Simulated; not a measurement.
# CaCu2S2: what the settings do to the optical spectrum

Settings are changed, step by step, from a base run on CaCu2S2.

Method: DFT, PBE, plane-wave PAW, default files, scalar-relativistic, independent-particle optical response without local fields.

### Step 1. The starting structure

It takes space group P-3m1 (No. 164, trigonal). Conventional cell: a = 3.940 Å, b = 3.940 Å, c = 6.523 Å, α = 90.00°, β = 90.00°, γ = 120.00°. Nearest to Cu lie 4 S at 2.41 Å. Nearest to Ca lie 6 S at 2.81 Å. Nearest to S lie 4 Cu at 2.41 Å and 3 Ca at 2.81 Å. Farther neighbours and most contacts between anions are not listed.

Coordinates:

```cif
data_structure
_symmetry_space_group_name_H-M 'P-3m1'
_symmetry_Int_Tables_number 164
_cell_length_a 3.9400
_cell_length_b 3.9400
_cell_length_c 6.5230
_cell_angle_alpha 90.000
_cell_angle_beta 90.000
_cell_angle_gamma 120.000
_cell_volume 87.69
loop_
_atom_site_label
_atom_site_type_symbol
_atom_site_symmetry_multiplicity
_atom_site_Wyckoff_symbol
_atom_site_fract_x
_atom_site_fract_y
_atom_site_fract_z
_atom_site_occupancy
Cu1 Cu 2 d 0.66667 0.33333 0.62351 1
Ca1 Ca 1 a 0.00000 0.00000 0.00000 1
S1 S 2 d 0.66667 0.33333 0.25370 1
```

### Step 2. Spectrum

The spectrum is a sum over vertical transitions between filled and empty bands at the fixed density, so many empty bands are needed.

input.yaml

```yaml
crystal:
  lattice:
    - [3.9399999606, 0.0, 0.0]
    - [-1.9699999803, 3.4121400568, 0.0]
    - [0.0, 0.0, 6.523]
  atoms:
    - { symbol: Cu, position: [0.6666666667, 0.3333333333, 0.62351] }
    - { symbol: Cu, position: [0.3333333333, 0.6666666667, 0.37649] }
    - { symbol: Ca, position: [0.0, 0.0, 0.0] }
    - { symbol: S, position: [0.6666666667, 0.3333333333, 0.2537] }
    - { symbol: S, position: [0.3333333333, 0.6666666667, 0.7463] }
kpoints:
  mp_grid: { grid: [7, 7, 4] }
scf:
  occupations: { method: fixed }
hamiltonian:
  xc: pbe
  pseudopotentials: { kind: paw }
output:
  optics:
    e_range: [0, 14]
    de: 0.05
    sigma: 0.1
    nscf_kmesh: { grid: [9, 9, 4] }
    bands: { spectra_wanted_up_to: 14 }
```

On the command line:

```console
$ dft run input.yaml --threads 4 --pin off --max-ram 8192MiB --backend cpu --events-out ev --progress --plain --runs-dir out
```

Numbers of over 12 decimals in the logs are rounded to 6 here.

Output:

```text
[...]
Crystal: 5 atoms, lattice volume = 87.694 Å³
Basis set: ecut = 420 eV, 1761 PW (Γ)
Bands: 36, of which v1, the nominal top of the filled ones, is band 30 counted from 1 (29 counted from 0)
[...]
Space group: P-3m1 (ITA 164), of the structure as read, at distance tolerance 4.4e-5 Å
k-points: 28 of 196
[...]
preconditioner: auto → Resta (q_TF=auto, 2.561 Å⁻¹)  ε∞=7.4  [insulator: Δε(μ)=1.075 eV  Ē_g=10.172 eV  n_scr=22 (ndim 8)  ℏωp=25.7 eV  f_vac=0.020  ε∞_Penn≈7.4]
[...]
SCF 1 converged in 11 iterations: F = -16876.012622 eV  dr2 = 3.48e-12
[...]
SCF converged after 11 iterations
Free energy (F): -16876.012622 eV
[...]
Fermi energy:    9.987047 eV
[...]
(head of the table of spectra)
# eps_inf(xx yy zz) = 8.671140 8.671140 9.030516
# eps_inf_bands = all
# eps_inf_summed_bands(xx yy zz) = 8.565303 8.565303 8.925078
# eps_inf_completed(xx yy zz) = 8.671140 8.671140 9.030516
# k_sum = mesh_cells
# eps2_relative_error = 0.0015
# eps_inf_relative_error = 0.0038
# f_sum_n_eff(xx yy zz) = 24.049614 24.049614 24.104277 of n_electrons = 60.000000
# f_sum_n_eff_momentum_only(xx yy zz) = 23.886246 23.886246 23.934088
# n_bands = 62
# n_bands_set_by = photon_energy
# valid_up_to_ev = 20.804229
# evaluated_top_ev = 135.300000
# all_electron_strengths = true
# band_completion = completed
# lanczos_steps = 9
# wanted_up_to_ev = 14.000000
# change_inside_cells = 0.0003 (estimated)
```

The job ended after 2.1 min (4 threads of Intel Xeon at 2.50GHz (Skylake/Cascade Lake), shared host; peak memory 1.4 GiB).

This step gave:

```
electronic dielectric constant ε∞, mean over x, y and z (by symmetry where fewer were run)                                                          : 8.791
absorption onset, first axis (α over 10⁴ cm⁻¹, or the direct gap if that lies higher)                                                               : 1.174 eV
main peak of Im epsilon, first axis                                                                                                                 : 3.562 eV
photocurrent from vertical transitions in a film 500 nm thick on a perfect mirror (two passes), AM1.5G, no front reflection, all carriers collected : 39.89 mA/cm²
least direct gap on the mesh                                                                                                                        : 1.077 eV
bands summed                                                                                                                                        : 62
spectra valid up to                                                                                                                                 : 20.80 eV
program's estimate of the k-sum error in Im epsilon                                                                                                 : 0.15 %
electrons in the f-sum                                                                                                                              : 24.05
```

The Im ε has structure finer than the step of the table below, so its rows give means over 0.5 eV, whole bins alone (the curve runs from 0 to 14 eV). Peaks (eV: height): E ∥ x or y 3.55: 10.3, 7.05: 9.12, 7.90: 7.38; E ∥ z 2.95: 14.9, 7.00: 10.6.

Table of Im ε by photon energy; means over each step:

```tsv
photon energy (eV)	E ∥ x or y	E ∥ z
0.5	0	0
1.0	0.192	0.0671
1.5	0.952	1.21
2.0	1.55	1.67
2.5	4.68	2.91
3.0	8.19	13.4
3.5	9.22	9.21
4.0	7.85	7.26
4.5	7.64	7.54
5.0	6.13	7.40
5.5	4.94	6.62
6.0	7.88	6.64
6.5	8.44	7.46
7.0	8.63	9.73
7.5	6.60	6.27
8.0	7.23	6.42
8.5	5.92	5.00
9.0	4.76	4.15
9.5	2.87	3.28
10.0	2.15	2.31
10.5	1.96	2.13
11.0	1.86	1.84
11.5	1.84	2.06
12.0	1.70	1.67
12.5	1.53	1.31
13.0	1.20	1.25
13.5	1.09	1.10
```

### Step 3. Scissors of 0.4 eV

The gap is opened by hand; the transitions move up and the static response falls.

input.yaml: that of step 2 with these lines changed.

```diff
@@ -23,2 +23,3 @@
     sigma: 0.1
+    scissors: 0.4
     nscf_kmesh: { grid: [9, 9, 4] }
```

Output:

```text
[...]
Crystal: 5 atoms, lattice volume = 87.694 Å³
Basis set: ecut = 420 eV, 1761 PW (Γ)
Bands: 36, of which v1, the nominal top of the filled ones, is band 30 counted from 1 (29 counted from 0)
[...]
k-points: 28 of 196
[...]
SCF 1 converged in 11 iterations: F = -16876.012622 eV  dr2 = 3.48e-12
[...]
SCF converged after 11 iterations
Free energy (F): -16876.012622 eV
[...]
Fermi energy:    9.987047 eV
[...]
(head of the table of spectra)
# eps_inf(xx yy zz) = 8.016322 8.016322 8.334438
# eps_inf_bands = all
# eps_inf_summed_bands(xx yy zz) = 7.908409 7.908409 8.227400
# eps_inf_completed(xx yy zz) = 8.016322 8.016322 8.334438
# k_sum = mesh_cells
# eps2_relative_error = 0.0015
# eps_inf_relative_error = 0.0038
# f_sum_n_eff(xx yy zz) = 23.922026 23.922026 23.985200 of n_electrons = 60.000000
# f_sum_n_eff_momentum_only(xx yy zz) = 23.760404 23.760404 23.801090
# n_bands = 61
# n_bands_set_by = photon_energy
# valid_up_to_ev = 20.516222
# evaluated_top_ev = 135.250000
# all_electron_strengths = true
# band_completion = completed
# lanczos_steps = 9
# wanted_up_to_ev = 14.000000
# change_inside_cells = 0.0003 (estimated)
```

Elapsed: 1.9 min, on 4 threads; peak memory 1.4 GiB; 7.1 min of CPU time.

Read-outs, printed or worked out from the files:

| Property | Result |
| --- | --- |
| electronic dielectric constant ε∞, mean over x, y and z (by symmetry where fewer were run) | 8.122 |
| absorption onset, first axis (α over 10⁴ cm⁻¹, or the direct gap if that lies higher) | 1.530 eV |
| main peak of Im epsilon, first axis | 3.962 eV |
| photocurrent from vertical transitions in a film 500 nm thick on a perfect mirror (two passes), AM1.5G, no front reflection, all carriers collected | 27.12 mA/cm² |
| least direct gap on the mesh | 1.477 eV |
| bands summed | 61 |
| spectra valid up to | 20.52 eV |
| electrons in the f-sum | 23.92 |

The runs together, line E ∥ x or y. Table of Im ε, E ∥ x or y by photon energy; read off at these points:

```tsv
photon energy (eV)	base run	scissors of 0.4 eV
0.50	0	0
1.00	0.0517	0
1.50	0.952	0.299
2.00	1.49	1.03
2.50	4.76	1.68
2.90	8.88	4.76
3.00	8.44	6.14
3.50	10.0	7.88
4.00	7.86	10.2
4.50	7.75	7.85
4.60	8.15	7.50
5.00	5.92	8.15
5.50	4.75	5.71
6.00	8.08	4.61
6.50	8.64	8.33
7.00	9.10	8.48
7.50	6.18	8.93
7.90	7.38	6.18
8.00	7.32	6.60
8.50	5.86	7.23
9.00	4.88	5.78
9.50	2.79	4.34
10.00	2.11	2.50
10.50	1.95	2.14
11.00	1.84	1.90
11.50	1.86	1.85
12.00	1.66	1.84
12.50	1.56	1.68
13.00	1.22	1.35
13.50	1.08	1.21
14.00	0.986	1.07
```

ε∞ goes from 8.79 to 8.12, the least direct gap goes from 1.08 to 1.48 eV, the onset goes from 1.17 to 1.53 eV and the main peak goes from 3.56 to 3.96 eV, at about the same cost.

### Step 4. Scissors of 0.8 eV

A scissors shift moves all empty bands up rigidly, as a cheap stand-in for the quasiparticle correction.

input.yaml: that of step 3 with these lines changed.

```diff
@@ -23,3 +23,3 @@
     sigma: 0.1
-    scissors: 0.4
+    scissors: 0.8
     nscf_kmesh: { grid: [9, 9, 4] }
```

Output:

```text
[...]
Crystal: 5 atoms, lattice volume = 87.694 Å³
Basis set: ecut = 420 eV, 1761 PW (Γ)
Bands: 36, of which v1, the nominal top of the filled ones, is band 30 counted from 1 (29 counted from 0)
[...]
k-points: 28 of 196
[...]
SCF 1 converged in 11 iterations: F = -16876.012622 eV  dr2 = 3.48e-12
[...]
SCF converged after 11 iterations
Free energy (F): -16876.012622 eV
[...]
Fermi energy:    9.987047 eV
[...]
(head of the table of spectra)
# eps_inf(xx yy zz) = 7.486420 7.486420 7.771462
# eps_inf_bands = all
# eps_inf_summed_bands(xx yy zz) = 7.376827 7.376827 7.662824
# eps_inf_completed(xx yy zz) = 7.486420 7.486420 7.771462
# k_sum = mesh_cells
# eps2_relative_error = 0.0015
# eps_inf_relative_error = 0.0038
# f_sum_n_eff(xx yy zz) = 23.800888 23.800888 23.873295 of n_electrons = 60.000000
# f_sum_n_eff_momentum_only(xx yy zz) = 23.631657 23.631657 23.667884
# n_bands = 60
# n_bands_set_by = photon_energy
# valid_up_to_ev = 20.607356
# evaluated_top_ev = 134.750000
# all_electron_strengths = true
# band_completion = completed
# lanczos_steps = 9
# wanted_up_to_ev = 14.000000
# change_inside_cells = 0.0002 (estimated)
```

Elapsed: 1.8 min, on 4 threads; peak memory 1.4 GiB.

Read-outs, printed or worked out from the files:

* electronic dielectric constant ε∞, mean over x, y and z (by symmetry where fewer were run): 7.581
* absorption onset, first axis (α over 10⁴ cm⁻¹, or the direct gap if that lies higher): 1.905 eV
* main peak of Im epsilon, first axis: 4.362 eV
* photocurrent from vertical transitions in a film 500 nm thick on a perfect mirror (two passes), AM1.5G, no front reflection, all carriers collected: 16.29 mA/cm²
* least direct gap on the mesh: 1.877 eV
* bands summed: 60
* spectra valid up to: 20.61 eV
* electrons in the f-sum: 23.80

The runs together, line E ∥ x or y. Table of Im ε, E ∥ x or y by photon energy; read off at these points:

```tsv
photon energy (eV)	base run	scissors of 0.8 eV
0.50	0	0
1.00	0.0517	0
1.50	0.952	0
2.00	1.49	0.597
2.50	4.76	1.12
2.90	8.88	1.68
3.00	8.44	1.98
3.50	10.0	6.88
4.00	7.86	7.76
4.35	7.20	10.3
4.50	7.75	8.96
4.60	8.15	8.07
5.00	5.92	7.50
5.50	4.75	7.83
6.00	8.08	5.48
6.50	8.64	4.97
7.00	9.10	8.47
7.50	6.18	8.15
7.85	7.37	9.12
7.90	7.38	8.93
8.00	7.32	8.17
8.50	5.86	7.00
9.00	4.88	6.97
9.50	2.79	5.63
10.00	2.11	3.89
10.50	1.95	2.32
11.00	1.84	2.12
11.50	1.86	1.90
12.00	1.66	1.88
12.50	1.56	1.79
13.00	1.22	1.74
13.50	1.08	1.22
14.00	0.986	1.19
```

ε∞ goes from 8.79 to 7.58, the least direct gap goes from 1.08 to 1.88 eV, the onset goes from 1.17 to 1.90 eV and the main peak goes from 3.56 to 4.36 eV, at about the same cost.

### Step 5. Scissors of 1.2 eV

input.yaml: that of step 4 with these lines changed.

```diff
@@ -23,3 +23,3 @@
     sigma: 0.1
-    scissors: 0.8
+    scissors: 1.2
     nscf_kmesh: { grid: [9, 9, 4] }
```

Output:

```text
[...]
Crystal: 5 atoms, lattice volume = 87.694 Å³
Basis set: ecut = 420 eV, 1761 PW (Γ)
Bands: 36, of which v1, the nominal top of the filled ones, is band 30 counted from 1 (29 counted from 0)
[...]
k-points: 28 of 196
[...]
SCF 1 converged in 11 iterations: F = -16876.012622 eV  dr2 = 3.48e-12
[...]
SCF converged after 11 iterations
Free energy (F): -16876.012622 eV
[...]
Fermi energy:    9.987047 eV
[...]
(head of the table of spectra)
# eps_inf(xx yy zz) = 7.044675 7.044675 7.302393
# eps_inf_bands = all
# eps_inf_summed_bands(xx yy zz) = 6.933403 6.933403 7.191706
# eps_inf_completed(xx yy zz) = 7.044675 7.044675 7.302393
# k_sum = mesh_cells
# eps2_relative_error = 0.0015
# eps_inf_relative_error = 0.0038
# f_sum_n_eff(xx yy zz) = 23.684569 23.684569 23.745487 of n_electrons = 60.000000
# f_sum_n_eff_momentum_only(xx yy zz) = 23.509421 23.509421 23.523849
# n_bands = 59
# n_bands_set_by = photon_energy
# valid_up_to_ev = 19.907775
# evaluated_top_ev = 134.550000
# all_electron_strengths = true
# band_completion = completed
# lanczos_steps = 9
# wanted_up_to_ev = 14.000000
# change_inside_cells = 0.0002 (estimated)
```

The job ended after 100 s (4 threads; peak memory 1.4 GiB; 6.3 min of CPU time).

This step gave:

- electronic dielectric constant ε∞, mean over x, y and z (by symmetry where fewer were run): 7.131
- absorption onset, first axis (α over 10⁴ cm⁻¹, or the direct gap if that lies higher): 2.287 eV
- main peak of Im epsilon, first axis: 4.762 eV
- photocurrent from vertical transitions in a film 500 nm thick on a perfect mirror (two passes), AM1.5G, no front reflection, all carriers collected: 8.782 mA/cm²
- least direct gap on the mesh: 2.277 eV
- bands summed: 59
- spectra valid up to: 19.91 eV
- electrons in the f-sum: 23.68

The runs together, line E ∥ x or y. Table of Im ε, E ∥ x or y by photon energy; read off at these points:

```tsv
photon energy (eV)	base run	scissors of 1.2 eV
0.750	0	0
1.000	0.0517	0
1.250	0.699	0
1.500	0.952	0
1.750	1.17	0
2.000	1.49	1.4e-5
2.250	2.18	0.147
2.500	4.76	0.776
2.750	7.39	0.993
2.900	8.88	1.12
3.000	8.44	1.22
3.250	7.84	1.58
3.500	10.0	2.41
3.550	10.3	2.71
3.750	8.36	5.57
4.000	7.86	8.03
4.250	7.34	8.10
4.500	7.75	8.04
4.600	8.15	8.91
4.750	7.48	10.3
5.000	5.92	8.07
5.250	5.35	7.89
5.500	4.75	7.24
5.750	5.67	8.02
6.000	8.08	7.10
6.250	8.42	5.80
6.500	8.64	5.24
6.750	8.18	4.66
7.000	9.10	6.65
7.050	9.12	7.52
7.250	7.65	8.16
7.500	6.18	8.40
7.750	7.19	8.63
7.900	7.38	8.15
8.000	7.32	8.32
8.250	6.67	9.12
8.500	5.86	7.03
8.750	5.52	6.41
9.000	4.88	7.32
9.250	3.71	7.28
9.500	2.79	6.34
9.750	2.27	5.83
10.000	2.11	5.41
10.250	2.08	4.61
10.500	1.95	3.54
10.750	1.90	2.63
11.000	1.84	2.24
11.250	1.89	2.13
11.500	1.86	2.05
11.750	1.76	1.92
12.000	1.66	1.89
12.250	1.77	1.84
12.500	1.56	1.88
12.750	1.18	1.85
13.000	1.22	1.73
13.250	1.18	1.67
13.500	1.08	1.79
13.750	1.03	1.45
14.000	0.986	1.17
```

ε∞ goes from 8.79 to 7.13, the least direct gap goes from 1.08 to 2.28 eV, the onset goes from 1.17 to 2.29 eV and the main peak goes from 3.56 to 4.76 eV, at about the same cost.

[end of part 1 of 2]

[Logs are printed without paths, hosts, clocks, repeated set-up lines and the standing remarks that a program may print on its own settings, such as how far it seeks lower states.]

[Hosts, paths, dates, database ids (printed as entryN), source tags and the programs' standing remarks are cut or masked in the printed files.]
